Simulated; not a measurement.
# Amorphous Hg30Se17S13 (60 atoms) in motion

Wanted: a short trajectory of amorphous Hg30Se17S13 (60 atoms) with its pair distributions.

Calculated with an electronic-structure code; Kohn-Sham DFT, PBE, PAW (set soft_2, large core), plane waves.

### Step 1. The starting structure

The cell holds 60 atoms: 30 Hg, 17 Se and 13 S. Its edges and angles: a = 11.949 Å, b = 11.949 Å, c = 11.949 Å, α = 90.0°, β = 90.0°, γ = 90.0°. 60 atoms (30 Hg, 17 Se, 13 S) placed at random at 7.57 g/cm³, melted at 2500 K for 10 ps at fixed volume with the Stillinger-Weber II-VI potential (Zhou et al., Phys. Rev. B 88, 085309 (2013)). Quenched from 2500 K to 300 K at 200 K/ps and fixed volume, held 5 ps.

Before any run, some limits are plain. The quench rate of 200 K/ps is orders of magnitude faster than experiment, which tends to freeze in extra defects. The network of bonds at the start is that of the classical potential that made the cell, and needn't be the one that DFT or experiment would give. The Brillouin zone is sampled at Γ only, in a cell whose shortest periodic width is 12 Å. No spin–orbit coupling is included, so levels derived from the heavy atoms are approximate.

### Step 2. Single point at the start

A single point comes first, to see the forces before anything moves.

Contents of input.yaml:

```yaml
crystal:
  lattice:
    - [11.9488, 0.0, 0.0]
    - [0.0, 11.9488, 0.0]
    - [0.0, 0.0, 11.9488]
  atoms:
    - { symbol: Hg, position: [0.35365, 0.54085, 0.75434] }
    - { symbol: Hg, position: [0.86948, 0.50681, 0.24636] }
    - { symbol: Hg, position: [0.05434, 0.87798, 0.22699] }
    - { symbol: Hg, position: [0.22156, 0.6706, 0.43929] }
    - { symbol: Hg, position: [0.32148, 0.37188, 0.31264] }
    - { symbol: Hg, position: [0.81459, 0.51102, 0.95207] }
    - { symbol: Hg, position: [0.46301, 0.07043, 0.68824] }
    - { symbol: Hg, position: [0.7914, 0.07567, 0.73795] }
    - { symbol: Hg, position: [0.43249, 0.91926, 0.97816] }
    - { symbol: Hg, position: [0.05245, 0.34261, 0.89116] }
    - { symbol: Hg, position: [0.5981, 0.16486, 0.16196] }
    - { symbol: Hg, position: [0.31329, 0.1632, 0.01304] }
    - { symbol: Hg, position: [0.26625, 0.00582, 0.30773] }
    - { symbol: Hg, position: [0.52509, 0.55401, 0.52048] }
    - { symbol: Hg, position: [0.77155, 0.8623, 0.97295] }
    - { symbol: Hg, position: [0.94232, 0.17582, 0.18415] }
    - { symbol: Hg, position: [0.09515, 0.70741, 0.93022] }
    - { symbol: Hg, position: [0.5699, 0.76493, 0.70482] }
    - { symbol: Hg, position: [0.57604, 0.80469, 0.41582] }
    - { symbol: Hg, position: [0.98614, 0.82029, 0.6102] }
    - { symbol: Hg, position: [0.62951, 0.4217, 0.33667] }
    - { symbol: Hg, position: [0.07931, 0.4666, 0.5876] }
    - { symbol: Hg, position: [0.30167, 0.47307, 0.0456] }
    - { symbol: Hg, position: [0.65296, 0.32362, 0.6369] }
    - { symbol: Hg, position: [0.80325, 0.60575, 0.70295] }
    - { symbol: Hg, position: [0.83035, 0.02471, 0.44727] }
    - { symbol: Hg, position: [0.51963, 0.35406, 0.8886] }
    - { symbol: Hg, position: [0.15276, 0.1118, 0.51636] }
    - { symbol: Hg, position: [0.42786, 0.69854, 0.14995] }
    - { symbol: Hg, position: [0.8858, 0.33, 0.44907] }
    - { symbol: Se, position: [0.00215, 0.126, 0.84796] }
    - { symbol: Se, position: [0.79124, 0.83417, 0.75275] }
    - { symbol: Se, position: [0.76663, 0.19911, 0.31007] }
    - { symbol: Se, position: [0.31735, 0.47663, 0.51555] }
    - { symbol: Se, position: [0.13603, 0.97711, 0.69827] }
    - { symbol: Se, position: [0.30839, 0.68245, 0.94008] }
    - { symbol: Se, position: [0.63345, 0.97434, 0.56622] }
    - { symbol: Se, position: [0.00582, 0.55553, 0.80667] }
    - { symbol: Se, position: [0.27976, 0.33716, 0.8544] }
    - { symbol: Se, position: [0.36382, 0.81907, 0.34004] }
    - { symbol: Se, position: [0.18608, 0.70345, 0.67144] }
    - { symbol: Se, position: [0.31144, 0.22953, 0.6109] }
    - { symbol: Se, position: [0.94594, 0.16513, 0.5796] }
    - { symbol: Se, position: [0.94204, 0.98469, 0.06121] }
    - { symbol: Se, position: [0.54153, 0.21658, 0.46493] }
    - { symbol: Se, position: [0.3888, 0.87653, 0.76664] }
    - { symbol: Se, position: [0.39075, 0.17919, 0.23414] }
    - { symbol: S, position: [0.60414, 0.16671, 0.81423] }
    - { symbol: S, position: [0.5821, 0.52112, 0.73431] }
    - { symbol: S, position: [0.74208, 0.69254, 0.3508] }
    - { symbol: S, position: [0.77148, 0.49961, 0.51416] }
    - { symbol: S, position: [0.66471, 0.3414, 0.04142] }
    - { symbol: S, position: [0.58799, 0.5529, 0.16252] }
    - { symbol: S, position: [0.93406, 0.83814, 0.40198] }
    - { symbol: S, position: [0.03353, 0.68497, 0.13602] }
    - { symbol: S, position: [0.79388, 0.67095, 0.08765] }
    - { symbol: S, position: [0.14476, 0.4581, 0.20655] }
    - { symbol: S, position: [0.94691, 0.3647, 0.08757] }
    - { symbol: S, position: [0.01531, 0.58137, 0.40865] }
    - { symbol: S, position: [0.61876, 0.01137, 0.00812] }
kpoints:
  mp_grid: { grid: [1, 1, 1] }
hamiltonian:
  xc: pbe
  pseudopotentials: { kind: paw, core: large }
scf:
  occupations: { method: gaussian, width: 0.025 }
output:
  forces: true
```

On the command line:

```console
$ dft run input.yaml --threads 4 --pin off --max-ram 8192MiB --backend cpu --events-out ev --progress --plain --runs-dir out
```

Numbers of over 12 decimals in the logs are rounded to 6 here.

The log of the run:

```text
Engine: dft, aarch64-unknown-linux-gnu
Pseudopotentials: kind: paw
Pseudopotential: Hg, paw, valence charge 12, recommended cutoff 420 eV (normal), Hg.paw#standard-large-core
Pseudopotential: Se, paw, valence charge 6, recommended cutoff 420 eV (normal), Se.paw#standard-large-core
Pseudopotential: S, paw, valence charge 6, recommended cutoff 420 eV (normal), S.paw
[... 5 lines on functional and potentials left out ...]
Crystal: 60 atoms, lattice volume = 1705.976 Å³
Basis set: ecut = 420 eV, 33371 PW (Γ), exchange–correlation on 160×160×160 points (8 copies of the dense FFT grid, shifted against one another)
Bands: 330, of which v1, the nominal top of the filled ones, is band 270 counted from 1 (269 counted from 0)
Symmetry: 1 space group operations
Space group: P1 (ITA 1), of the structure as read, at distance tolerance 1.2e-4 Å
k-points: 1
[... 7 lines on functional and potentials left out ...]
Initial density: superposition of atomic densities (chi_scale 0.1, normalization cell, long waves kept (reshape's long-wave potential 0.26 eV rms))
Initial wavefunctions: pseudopotential atomic-orbital guess
Functional: x = pbe(κ = 0.804, μ = 0.219515), c = pbe(β = 0.066725)
SCF iter   1: F=—  HF=-385810.876555 eV  |F-HF|=—  |Δ(HF+E_count)|=         —  Δρ=2.04e-2  dr2=1.57e1  ethr=3.10e-3  ⟨swp⟩=8.0  Hψ=1585  notcnv=0  defer=24
preconditioner: auto → Resta (q_TF=auto, 2.252 Å⁻¹)  ε∞=6.9  [insulator: Δε(μ)=0.102 eV  Ē_g=8.572 eV  σ=0.025 eV  W_gap=1.00  n_scr=340 (ndim 8)  ℏωp=20.9 eV  f_vac=0.065  D(μ)=1.42/eV (n_scr^D=0)  ε∞_Penn≈6.9]
SCF iter   2: F=—  HF=-385809.023578 eV  |F-HF|=—  |Δ(HF+E_count)|=    1.85e0  Δρ=1.44e-2  dr2=8.08e0  ethr=2.91e-3  ⟨swp⟩=2.0  Hψ=387  notcnv=0  defer=51
preconditioner: auto → LDOS  [insulator: Δε(μ)=0.078 eV  Ē_g=8.624 eV  σ=0.025 eV  W_gap=0.97  n_scr=340 (ndim 8)  ℏωp=20.9 eV  f_vac=0.065  D(μ)=8.02/eV (n_scr^D=26)  ε∞_Penn≈6.9  β→1.0]
SCF iter   3: F=—  HF=-385808.443535 eV  |F-HF|=—  |Δ(HF+E_count)|=   5.80e-1  Δρ=5.15e-3  dr2=1.09e0  ethr=1.50e-3  ⟨swp⟩=3.0  Hψ=359  notcnv=0  defer=37
automatic band count: iteration 3 solves 313 bands in place of 330: the levels show a gap, and the empty bands left out lie too high to hold charge; the band table lists the bands solved (type scf.n_extra_bands for more)
SCF iter   4: F=—  HF=-385808.372576 eV  |F-HF|=—  |Δ(HF+E_count)|=   7.10e-2  Δρ=2.01e-3  dr2=2.11e-1  ethr=2.02e-4  ⟨swp⟩=3.0  Hψ=380  notcnv=0  defer=37
SCF iter   5: F=—  HF=-385808.363197 eV  |F-HF|=—  |Δ(HF+E_count)|=   9.38e-3  Δρ=5.55e-4  dr2=1.16e-2  ethr=3.91e-5  ⟨swp⟩=2.0  Hψ=398  notcnv=0  defer=37
SCF iter   6: F=—  HF=-385808.363152 eV  |F-HF|=—  |Δ(HF+E_count)|=   4.48e-5  Δρ=2.52e-4  dr2=2.48e-3  ethr=2.15e-6  ⟨swp⟩=2.0  Hψ=518  notcnv=0  defer=37
SCF iter   7: F=—  HF=-385808.363400 eV  |F-HF|=—  |Δ(HF+E_count)|=   2.47e-4  Δρ=1.08e-4  dr2=6.26e-4  ethr=4.60e-7  ⟨swp⟩=2.0  Hψ=538  notcnv=0  defer=37
SCF iter   8: F=—  HF=-385808.363361 eV  |F-HF|=—  |Δ(HF+E_count)|=   3.89e-5  Δρ=4.28e-5  dr2=9.76e-5  ethr=1.16e-7  ⟨swp⟩=3.0  Hψ=630  notcnv=0  defer=37
SCF iter   9: F=—  HF=-385808.363465 eV  |F-HF|=—  |Δ(HF+E_count)|=   1.05e-4  Δρ=2.35e-5  dr2=2.52e-5  ethr=1.81e-8  ⟨swp⟩=2.0  Hψ=504  notcnv=0  defer=37
SCF iter  10: F=—  HF=-385808.363463 eV  |F-HF|=—  |Δ(HF+E_count)|=   2.06e-6  Δρ=1.39e-5  dr2=1.03e-5  ethr=4.66e-9  ⟨swp⟩=2.0  Hψ=505  notcnv=0  defer=37
SCF iter  11: F=—  HF=-385808.363463 eV  |F-HF|=—  |Δ(HF+E_count)|=   6.64e-7  Δρ=7.50e-6  dr2=2.71e-6  ethr=1.90e-9  ⟨swp⟩=2.0  Hψ=505  notcnv=0  defer=37
SCF iter  12: F=—  HF=-385808.363463 eV  |F-HF|=—  |Δ(HF+E_count)|=   2.01e-7  Δρ=4.23e-6  dr2=8.54e-7  ethr=5.02e-10  ⟨swp⟩=3.0  Hψ=604  notcnv=0  defer=37
SCF iter  13: F=—  HF=-385808.363462 eV  |F-HF|=—  |Δ(HF+E_count)|=   9.91e-8  Δρ=1.95e-6  dr2=1.51e-7  ethr=1.58e-10  ⟨swp⟩=2.0  Hψ=503  notcnv=0  defer=37
SCF iter  14: F=-385808.363462 eV  HF=-385808.363462 eV  |F-HF|=2.56e-8  |Δ(HF+E_count)|=   9.31e-9  Δρ=9.09e-7  dr2=3.38e-8  ethr=1.85e-11  ⟨swp⟩=4.0  Hψ=1086  notcnv=0
SCF 1 converged in 14 iterations: F = -385808.363462 eV  dr2 = 3.38e-8
  greatest PAW one-centre occupation: 0.942 electrons in one spin orbital (limit 2), on the Hg atom at site 3 (counted from 0), in its partial waves of l = 2
SCF converged after 14 iterations
Free energy (F): -385808.363462 eV
Harris-Foulkes:  -385808.363462 eV  (|F-HF|=2.56e-8)
Internal energy: -385808.350868 eV  (E = F + TS)
E sigma→0 (E₀):  -385808.357165 eV
Entropy (-TS):   -0.012594 eV (-0.210 meV/atom)
Fermi energy:    6.114983 eV
--- Per-component energies (eV) ---
  E_band       = 101.311465
  E_kinetic    = 13582.979636
  E_local      = -32826.625130  (includes V_loc(G=0)·N_el)
  E_nonlocal   = 8174.613747
  E_hartree    = 11551.837337
  E_xc         = -13272.028948
  E_vxc        = -6776.207477  (∫ρ·V_xc dr)
  E_paw        = -340598.699240  (= ΣΔE_a)
  E_vpaw       = -5157.115939  (= ΣTr[D̂ρ^β])
  E_aug_tail   = -0.008969  (compensation charges beyond the density's cutoff)
  E_ewald      = -32420.419302
  E_smearing   = -0.012594  (= −TS)
  E_closure    = 0.000000  (closes the sum)
  Σ components = -385808.363462   (vs F -385808.363462, Δ=0.00e0)
--- Forces (eV/Å), atoms counted from 1 ---
  atom   1  Hg    -0.39977758     0.06983379    -0.10198841
  atom   2  Hg     0.39562695     0.21359957     0.14215781
  atom   3  Hg     0.10991815     0.18271341     0.01858377
  atom   4  Hg    -0.39649579     0.04909901    -0.14395599
  atom   5  Hg    -0.60798457     0.31906013    -0.04729337
  atom   6  Hg     0.11149931    -0.35042872    -0.06029535
  atom   7  Hg    -0.68239600     0.25445758    -0.10724101
  atom   8  Hg     0.06825978     0.12380498     0.59128743
  atom   9  Hg     0.13247767     0.07576279     0.02817621
  atom  10  Hg    -0.36408382    -0.23384837    -0.05417932
  atom  11  Hg     0.38723335    -0.01507210    -0.43066887
  atom  12  Hg    -0.03066210    -0.31470223    -0.13850656
  atom  13  Hg    -1.23363534     0.73494447     0.26781698
  atom  14  Hg     0.30847629     0.38755686    -0.41780669
[...]
atom  59  S      0.33691890    -0.07882372    -0.19102861
  atom  60  S     -0.13470453    -0.20491420     0.37356119
  max |Σ_I F_I| component: 6.63e-6 eV/Å
```

Wall time 16 s (4 threads of Arm Neoverse V2, shared host); peak memory 1.8 GiB.

The column dr2 measures how far the density is from self-consistency, as an energy; F and HF (Harris–Foulkes) agree once it is small.

The program notes that potentials were chosen by core size.

Numbers from this run:

```yaml
free_energy: -385808.3635 eV
free_energy_per_atom: -6430.1394 eV/atom
scf_cycles: 14
r_m_s_force_component: 0.4263 eV/Å
longest_force: 1.461 eV/Å
fermi_energy: 6.115 eV
```

The r.m.s. force component of 0.43 eV/Å sets the starting point.

Neighbours are counted within 3.35 Å (Hg-Se), 3.15 Å (Hg-S).

Length of the force by element and coordination:

| element | coordination | atoms | mean length of the force (eV/Å) | spread | least | most |
| --- | --- | --- | --- | --- | --- | --- |
| Hg | all | 30 | 0.550 | 0.280 | 0.155 | 1.46 |
| Hg | 2 | 2 | 0.903 | 0.558 | 0.345 | 1.46 |
| Hg | 3 | 10 | 0.564 | 0.274 | 0.155 | 0.917 |
| Hg | 4 | 15 | 0.485 | 0.202 | 0.190 | 0.947 |
| Hg | 5 | 3 | 0.588 | 0.131 | 0.418 | 0.736 |
| S | all | 13 | 0.677 | 0.329 | 0.316 | 1.45 |
| S | 2 | 4 | 0.756 | 0.423 | 0.322 | 1.45 |
| S | 3 | 5 | 0.595 | 0.275 | 0.340 | 1.08 |
| S | 4 | 2 | 0.645 | 0.329 | 0.316 | 0.974 |
| S | 5 | 1 | 0.866 | 0 | 0.866 | 0.866 |
| S | 6 | 1 | 0.648 | 0 | 0.648 | 0.648 |
| Se | all | 17 | 0.818 | 0.387 | 0.053 | 1.45 |
| Se | 2 | 3 | 0.866 | 0.157 | 0.735 | 1.09 |
| Se | 3 | 3 | 0.716 | 0.286 | 0.403 | 1.09 |
| Se | 4 | 3 | 0.733 | 0.539 | 0.053 | 1.37 |
| Se | 5 | 8 | 0.871 | 0.398 | 0.287 | 1.45 |

[end of part 1 of 3]

[Logs are printed without paths, hosts, clocks, repeated set-up lines and the standing remarks that a program may print on its own settings, such as how far it seeks lower states.]

[Hosts, paths, dates, database ids (printed as entryN), source tags and the programs' standing remarks are cut or masked in the printed files.]
